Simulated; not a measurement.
# ThCl4 (I4_1/amd): V_Cl, q = 0, part 2 of 2

One charge state (0) of a vacancy in ThCl4 (I4_1/amd), run in a cell of 80 host atoms with 1 Cl taken out.

Plane-wave PAW DFT, PBEsol; relaxation and single points of a defect supercell.

So far: Starting point; Relaxation, PBEsol.

## Step 3: Levels and charges at this geometry

Level of this step: plane-wave PAW DFT, PBEsol; single point of a supercell; PAW set soft_1.

The energy is taken again at one point at (¼, ¼, ¼), on the same structure. This run also reports how far each state near the gap is spread, and the spin density at the nuclei.

The sampling is now one point at (¼, ¼, ¼).

q0_M1.semi/input.yaml

```yaml
crystal:
  checkpoint: "../q0_M1.relax.run"
  host: checkpoint
basis:
  ecutwfc: 420
  xc_grid: 2
hamiltonian:
  xc: pbesol
  pseudopotentials: { kind: paw, paw: { folder: soft_1 }, xc_functional: pbe }
kpoints:
  mp_grid: { grid: [1, 1, 1], shift: [0.25, 0.25, 0.25] }
magnetization:
  spin_polarized: true
  initial_magnetization: 1
  spin_locking: { lock_magnetization: hard }
scf:
  occupations: { method: fixed }
  max_iter: 80
output:
  forces: true
  charged_corrections:
    epsilon: [4.05, 4.05, 3.65]
    static_epsilon: [11.69, 11.69, 6.61]
    defect_position: [0.620686, 0.46344, 0.657247]
  eigenvalues: true
  eigenstates: { localisation: true }
  populations: true
  efg: {}
  write_density: true
  write_potential: true
  volumetric_format: npy
checkpoint:
  read: "../q0_M1.relax.run"
  write: "../q0_M1.semi.run"
  compress: false
  write_wavefunctions: false
  write_every: 100000
```

Run with:

```bash
dft run input.yaml --threads 4 --pin off --max-ram 17899MiB --backend cpu --events-out ev --progress --plain --runs-dir out
```

Numbers of over 12 decimals in the logs are rounded to 6 here.

Log:

```text
[...]
crystal.checkpoint: the structure is that of <dir>, a `relax` run, at its step 5: its result, under pbesol at a charge of 0 e; 79 atoms read, 0 with a starting moment; crystal.structure_sha256 for this input is
Th: projections on atomic orbitals take those of the free atom [Xe 4f14 5d10] 5f0 6s2 6p6 6d2 7s2, of charge +0.00 (hamiltonian.pseudopotentials.projection_atoms); [...]
Th: output.efg is read without spin–orbit coupling, which moves field gradients at and beside such atoms by some per cent and up to a factor of two; PAW files take it under magnetization.noncollinear and magnetization.spin_orbit
[...]
Crystal: 79 atoms, lattice volume = 2140.224 Å³
Basis set: ecut = 420 eV, 41909 PW (Γ), exchange–correlation on 192×192×192 points (8 copies of the dense FFT grid, shifted against one another)
Bands: 396, of which v1, the nominal top of the filled ones, is band 317 counted from 1 (316 counted from 0)
Symmetry: 1 space group operations
[...]
k-points: 1
[...]
Stability of the state it starts from, as read at its close in the collinear treatment: not read negative (Ritz values of 1 − χ₀K, real part plus size of imaginary part, from 1.1 to 1.2, by its mixing steps under no symmetry); [...]
Starting moments: Σ|m| = 1 μB on 79 of 79 sites; this step starts from the density that it was given
[...]
iter 1 solved again at ethr=7.08e-7 eV; its pass at ethr=3.10e-3 eV (dr2=4.48e-3 eV) is discarded
[...]
SCF iter  10: F=-275986.891155 eV  HF=-275986.891155 eV  |F-HF|=5.01e-9  |Δ(HF+E_count)|=   2.91e-8  Δρ=2.62e-7 (↑2.62e-7 ↓1.78e-7)  dr2=9.40e-9  dr2_m=1.47e-10  M=1.000 μB ∫|m|=1.095 μB  ethr=7.49e-12  ⟨swp⟩=10.0  Hψ=4795  notcnv=0
SCF 1 converged in 10 iterations: F = -275986.891155 eV  dr2 = 9.40e-9
[...]
SCF converged after 10 iterations
[...]
Magnetization: 1.0000 μB (317.0000 up, 316.0000 down)
Absolute magnetization: 1.0935 μB (∫|ρ↑−ρ↓|, with the PAW one-centre terms)
[...]
Per-site moments (μB) at R_I (Å): [(0.020672, 1.116406), (0.029100, 1.117029), (-0.000366047, 1.115526), [... 76 left out ...]
Free energy (F): -275986.891155 eV
[...]
Internal energy: -275986.891155 eV  (E = F + TS)
E sigma→0 (E₀):  -275986.891155 eV
Fermi energy:    7.742124 (↑ 7.742124, ↓ 3.821071) eV
[...]
--- Forces (eV/Å), atoms counted from 1 ---
  atom   1  Th     0.00143416    -0.00798715    -0.00460460
  atom   2  Th     0.01072310     0.01314586    -0.00190933
  [... 7 atoms left out ...]
  atom  10  Cl     0.01219597     0.00181642     0.00072817
  [... 3 atoms left out ...]
  atom  14  Cl    -0.01262813     0.00141211     0.00103972
  [... 38 atoms left out ...]
  atom  53  Cl    -0.01419538    -0.00133542     0.00684740
  atom  54  Cl     0.01603458    -0.00091726    -0.01026977
  [... 2 atoms left out ...]
  atom  57  Cl    -0.01717344    -0.00056244    -0.00922526
  atom  58  Cl     0.00044643     0.00542301    -0.00397046
  [... 11 atoms left out ...]
  atom  70  Th     0.00286664    -0.01522318     0.00188418
  atom  71  Th     0.00056724    -0.03945625    -0.00211927
  [... 3 atoms left out ...]
  atom  75  Cl    -0.00150460    -0.00334086     0.02513465
  [... 3 atoms left out ...]
  atom  79  Cl     0.01290387    -0.00027295     0.00800111
  max |Σ_I F_I| component: 4.65e-5 eV/Å
--- PAW observables at the nuclei: V_zz in 10²¹ V/m², potentials from the cell's mean, atoms counted from 1 ---
  [... 18 lines on atoms farther from the defect left out ...]
  atom  10  Cl V_zz =    +5.046092   η = 0.1122   by run symmetry: allowed
            electrostatic potential = -1775.909770 V   contact ρ = 24198.451801 e/Å³   contact ρ_s (e/Å³): all electrons -0.013434, valence -0.014455
  [... 6 lines on atoms farther from the defect left out ...]
  atom  14  Cl V_zz =    +5.045983   η = 0.1613   by run symmetry: allowed
[...]
atom  53  Cl V_zz =    +5.298409   η = 0.3415   by run symmetry: allowed
[...]
atom  54  Cl V_zz =    +5.338954   η = 0.2883   by run symmetry: allowed
[...]
atom  57  Cl V_zz =    +5.332566   η = 0.2810   by run symmetry: allowed
[...]
atom  58  Cl V_zz =    +5.592620   η = 0.5019   by run symmetry: allowed
[...]
atom  70  Th V_zz =   +19.745508   η = 0.0109   by run symmetry: allowed
[...]
atom  71  Th V_zz =   +27.694468   η = 0.2650   by run symmetry: allowed
[...]
atom  75  Cl V_zz =    +6.107255   η = 0.3889   by run symmetry: allowed
[...]
atom  79  Cl V_zz =    +5.321758   η = 0.3553   by run symmetry: allowed
[...]
--- Band table (eV) ---
[...]
--- Löwdin populations: 79 sites ---
  site symbol       q [e]    m [muB]
     0     Th     11.2678     0.0312
     1     Th     11.2667     0.0424
  [... 7 atoms left out ...]
     9     Cl      7.1521    -0.0027
  [... 3 atoms left out ...]
    13     Cl      7.1524    -0.0028
  [... 38 atoms left out ...]
    52     Cl      7.1578    -0.0017
    53     Cl      7.1666    -0.0005
  [... 2 atoms left out ...]
    56     Cl      7.1664    -0.0005
    57     Cl      7.1635    -0.0007
  [... 11 atoms left out ...]
    69     Th     11.3087     0.2716
    70     Th     11.2845     0.3988
  [... 3 atoms left out ...]
    74     Cl      7.1314    -0.0000
  [... 3 atoms left out ...]
    78     Cl      7.1578    -0.0017
  spilling = 0.003242 (of n_electrons = 633.000000)
```

It took 2.9 min on 4 threads of Arm Neoverse V2, shared host; peak memory 7.5 GiB; 11 min of CPU time.

Under PBEsol at one point at (¼, ¼, ¼) the largest force component on this structure is 0.04 eV/Å.

From eigenstates.tsv, first k-point; energies on the run's zero. The participation number counts the atoms that a state is spread over, of 79; bands count from 0.

```tsv
spin	band	energy (eV)	occupation	participation	largest share on	share
down	310	3.660	1.00	31.6	Cl16	0.09
down	311	3.675	1.00	28.3	Cl3	0.10
down	312	3.769	1.00	45.6	Cl72	0.05
down	313	3.794	1.00	45.5	Cl68	0.05
down	314	3.807	1.00	43.2	Cl56	0.06
down	315	3.821	1.00	40.1	Cl26	0.05
down	316	7.882	0.00	10.0	Th12	0.24
down	317	7.889	0.00	13.5	Th42	0.16
down	318	7.893	0.00	13.5	Th12	0.15
down	319	7.896	0.00	14.4	Th12	0.13
down	320	7.897	0.00	14.3	Th12	0.15
up	311	3.674	1.00	28.6	Cl3	0.10
up	312	3.768	1.00	45.9	Cl72	0.04
up	313	3.793	1.00	45.5	Cl68	0.05
up	314	3.806	1.00	43.2	Cl56	0.06
up	315	3.820	1.00	40.1	Cl26	0.05
up	316	7.742	1.00	7.3	Th71	0.30
up	317	7.877	0.00	11.7	Th12	0.21
up	318	7.883	0.00	14.9	Th41	0.12
up	319	7.885	0.00	14.7	Th22	0.14
up	320	7.888	0.00	15.3	Th12	0.12
up	321	7.891	0.00	15.4	Th12	0.15
```

Under PBEsol at one point at (¼, ¼, ¼), the highest filled state is spin up, spread over 7 of 79 atoms, and the lowest empty one, 0.14 eV above it, is spin up, spread over 12 of 79 atoms.

Valence electrons by atom (Löwdin), nearest atoms first, with the excess over far atoms of the same element, which can also hold differences between inequivalent host sites (the log counts sites from 0):

```tsv
atom	distance from the centre (Å)	electrons	excess
Th71	2.77	11.284	0.024
Cl75	2.79	7.131	-0.023
Cl58	3.02	7.163	0.009
Th70	3.11	11.309	0.049
Cl57	3.38	7.166	0.012
Cl54	3.38	7.167	0.012
Cl14	3.51	7.152	-0.002
Cl10	3.55	7.152	-0.003
```

The largest moments in the atoms' spheres: Th71 0.17, Th70 0.10, Th22 0.04, Th32 0.03, Th2 0.03, Th31 0.02 μB.

Isotropic hyperfine couplings from the contact spin densities (Fermi contact term with core polarisation, no dipolar part), the largest:

```tsv
atom	isotope	distance from the centre (Å)	contact spin density (e/Å³)	A (MHz)
Th71	229Th	2.77	2.05	43.8
Th70	229Th	3.11	0.750	16.0
Th22	229Th	5.78	0.497	10.6
Th2	229Th	6.24	0.179	3.8
Th32	229Th	6.23	0.171	3.6
Cl75	35Cl	2.79	-0.0414	-2.7
Cl58	35Cl	3.02	0.0367	2.4
Cl9	35Cl	5.36	0.0348	2.3
Cl38	35Cl	5.43	0.0292	1.9
Cl35	35Cl	5.43	0.0287	1.9
```

Spin density in the ac plane at fractional y = 0.463, through the centre, with atoms of Cl and Th within 0.45 Å of it.

Values in units of 1e-2 e/Å³, 13 rows by 16 columns, each cell a mean:
```
 0.3  0.0  0.0  0.0  0.0  0.0  0.0  0.3  0.2  0.0  0.0  0.0  0.0  0.0  0.5  1.0
 0.0  0.0  0.0  0.0  0.0  0.0  0.0  0.0  0.1  0.0  0.0  0.0  0.2  0.1  0.3  0.1
 0.0  0.0  0.0  0.0  0.0  0.0  0.0  0.0  0.0  0.0  0.1  0.0 -0.1 -0.1  0.0  0.0
 0.0  0.0  0.0  0.0  0.0  0.1  0.0  0.0  0.1  0.3  0.5  0.7  0.3  0.0  0.0  0.0
 0.0  0.0  0.0  0.0  0.0  0.0 -0.1  0.2  1.1  1.7  1.4  1.1  0.4  0.0  0.0  0.0
 0.1  0.0  0.0  0.0  0.0  0.0  0.1  0.8  6.6  3.3  0.9  0.3  0.0 -0.1  0.1  0.6
 0.3  0.0  0.0  0.0  0.0  0.0  0.3  4.7  2.9  0.4  0.1  0.0  0.0  0.0  0.1  0.9
 0.0  0.0  0.0  0.0  0.0  0.0  0.2  1.6  0.2  0.1  0.0  0.0  0.0  0.0  0.0  0.3
 0.0  0.0  0.0  0.0 -0.1  0.0  0.1  0.2  0.0  0.0  0.0  0.0  0.0  0.0  0.0  0.0
 0.0  0.0  0.0  0.0  0.0  0.0  0.0  0.0  0.0  0.0  0.0  0.0  0.0  0.0  0.0  0.0
 0.0  0.0  0.0  0.0  0.0  0.0  0.0  0.0  0.0  0.0  0.0  0.0  0.0  0.0  0.0  0.0
 0.0  0.0  0.0  0.0  0.0  0.0  0.0  0.0  0.0  0.0  0.0  0.0  0.0  0.0  0.0  0.0
 0.2  0.0  0.0  0.0  0.0  0.0  0.0  0.2  0.1  0.0  0.0  0.0  0.0  0.0  0.1  0.3
```
Columns run along a (14.1 Å), rows up along c (14.1 Å). Atoms in or near the plane, at fractional coordinates: Cl at (0.12, 0.16), Cl at (0.34, 0.09), Cl at (0.30, 0.34), Cl at (0.12, 0.66), Cl at (0.35, 0.60), Cl at (0.31, 0.85), Th at (0.00, 0.00), Th at (0.00, 0.50), Cl at (0.62, 0.16), Cl at (0.83, 0.09), Cl at (0.81, 0.34), Cl at (0.84, 0.59), Cl at (0.81, 0.84), Th at (0.50, 0.00) and more.

Electrostatic potential energy in the ac plane at fractional y = 0.463, through the centre, with atoms of Cl and Th within 0.45 Å of it. With pseudopotentials it is smooth inside the atoms' cores, unlike the true potential.

Ten even steps from '0' (-47 eV) to '9' (11 eV), each cell a mean:
```
0368999999999998510002689999999999985000
4788999999999888632247889999999999886312
8888899999853368877888888999999755788777
9998999998421248999999889999985212489999
9999999998533589999999999999984224799999
9999999999988999999999999999998778999999
9999877899999999999999999999999999999999
9985222699999877899999999999999999889999
9973223799998522489999999999999985336899
8886568999997323688888999999999852226898
5678999999999878875456889999999975578865
0158999999999998620002689999999999987410
0268999999999987300003789999999999985100
4688999999999887521247899999999999886322
8888899999854468877788888999998644588777
9998999998421258999999999999995212489999
9999999998423589999999999999985334799999
9999999999888999999999999999998889999999
9999877899999999999999997678999999999999
9985223699999988999999842226999999889999
9962124799998533699999622248999975347999
8886568999985223689888866789999852237898
5678999999997667886556789999999975578865
0268999999999998740001689999999999987300
```
Columns run along a (14.1 Å; values clipped at the 3rd and 97th percentile), rows up along c (14.1 Å). Atoms in or near the plane, at fractional coordinates: Cl at (0.12, 0.16), Cl at (0.34, 0.09), Cl at (0.30, 0.34), Cl at (0.12, 0.66), Cl at (0.35, 0.60), Cl at (0.31, 0.85), Th at (0.00, 0.00), Th at (0.00, 0.50), Cl at (0.62, 0.16), Cl at (0.83, 0.09), Cl at (0.81, 0.34), Cl at (0.84, 0.59), Cl at (0.81, 0.84), Th at (0.50, 0.00) and more.

Valence density in the ac plane at fractional y = 0.463, through the centre, with atoms of Cl and Th within 0.45 Å of it. It is the smooth field of the valence electrons, not physical close to the nuclei.

Ten even steps from '0' (0.0 e/Å³) to '9' (1.7 e/Å³), each cell a mean:
```
8620000000000001388786200000000000014887
5211110000001222357752111000000001113677
1123210000268863111112332100001466421111
0122100002785872000001232000026869720000
0000000002688631000000100000037988410000
0000000001122100000000000000013432000000
0001344210000000000000000000000000000000
0026879620000234310000000000000001232100
0149778410013799731000000000000137996200
0135652100014899621000000000000269996200
4321100000002343223443100000000146642123
8731000000000001378886200000000011112588
8621000000000001597786100000000000013787
5321110000001222477742111000000011113577
1123210000267853111111232100002578631111
0122100002785972000001221000026958831000
0000000003788631000000000000026887310000
0000000001232100000000000000012321000000
0001344210000000000000013542100000000000
0027889510000122210000278795100001221000
0159778310013798620001597783100137884100
0136652000026999520001356420000279995100
4321100000014664212343211000000246642123
8730000000000111258887300000000011112588
```
Columns run along a (14.1 Å), rows up along c (14.1 Å). Atoms in or near the plane, at fractional coordinates: Cl at (0.12, 0.16), Cl at (0.34, 0.09), Cl at (0.30, 0.34), Cl at (0.12, 0.66), Cl at (0.35, 0.60), Cl at (0.31, 0.85), Th at (0.00, 0.00), Th at (0.00, 0.50), Cl at (0.62, 0.16), Cl at (0.83, 0.09), Cl at (0.81, 0.34), Cl at (0.84, 0.59), Cl at (0.81, 0.84), Th at (0.50, 0.00) and more.

From the caveats of place-levels on the PBEsol run of this state at one point at (¼, ¼, ¼), each cut to its opening words:

- charge 0 (1 μB): its displacements don't fall off away from the defect: farther atoms stand 0.023 Å off the host's places

## Step 4: What came out

```
charge                                                                 : 0
total moment                                                           : 1.00 μB, locked in the input
energy gained in the first finished relaxation of this state as set up : 0.72 eV, from the randomly displaced start
largest displacement from the ideal sites                              : 0.37 Å
atoms nearest to the centre                                            : Th 2.77, Cl 2.79, Cl 3.02, Th 3.11, Cl 3.38, Cl 3.38 Å
highest filled state at the first k-point                              : spin up, spread over 7 of 79 atoms
lowest empty state at the first k-point                                : 0.14 eV above it, spin up, spread over 12 of 79 atoms
largest moment in an atom's sphere                                     : 0.17 μB on Th71, 2.8 Å from the centre
largest contact hyperfine coupling                                     : 44 MHz (229Th, Th71)
```

What this shows: At charge 0 the cell relaxes by 0.72 eV from its start (a figure that depends in part on that start) in its first finished relaxation; after the last one (PBEsol) atoms stand up to 0.37 Å from the ideal sites; at the first k-point the highest filled state is spread over 7 of 79 atoms and the lowest empty one lies 0.14 eV above it. place-levels (PBEsol) holds charge 0 at 1 μB, and puts (+1/0) at 3.61 eV and (0/−1) at 3.81 eV (with band filling) above the valence top, with a gap of 3.73 eV. The energy fell by 0.725 eV from the randomly displaced start; against the sites as typed, Cl75 ends farthest off, by 0.37 Å, once the mean shift is taken out. Limits: one k-point off the zone centre stands for the whole zone; PBEsol makes the gap too small and tends to spread out bound carriers; spin–orbit coupling, which can matter with heavy atoms, is left out.

[Logs are printed without paths, hosts, clocks, repeated set-up lines and the standing remarks that a program may print on its own settings, such as how far it seeks lower states.]

[Hosts, paths, dates, database ids (printed as entryN), source tags and the programs' standing remarks are cut or masked in the printed files.]

[A defect's name tells the site on which it was built; relaxed atoms can leave that site.]

[For some hosts the program warned that the k-mesh of the response run may be too coarse for force constants and the static dielectric constant; such warnings are not shown here.]
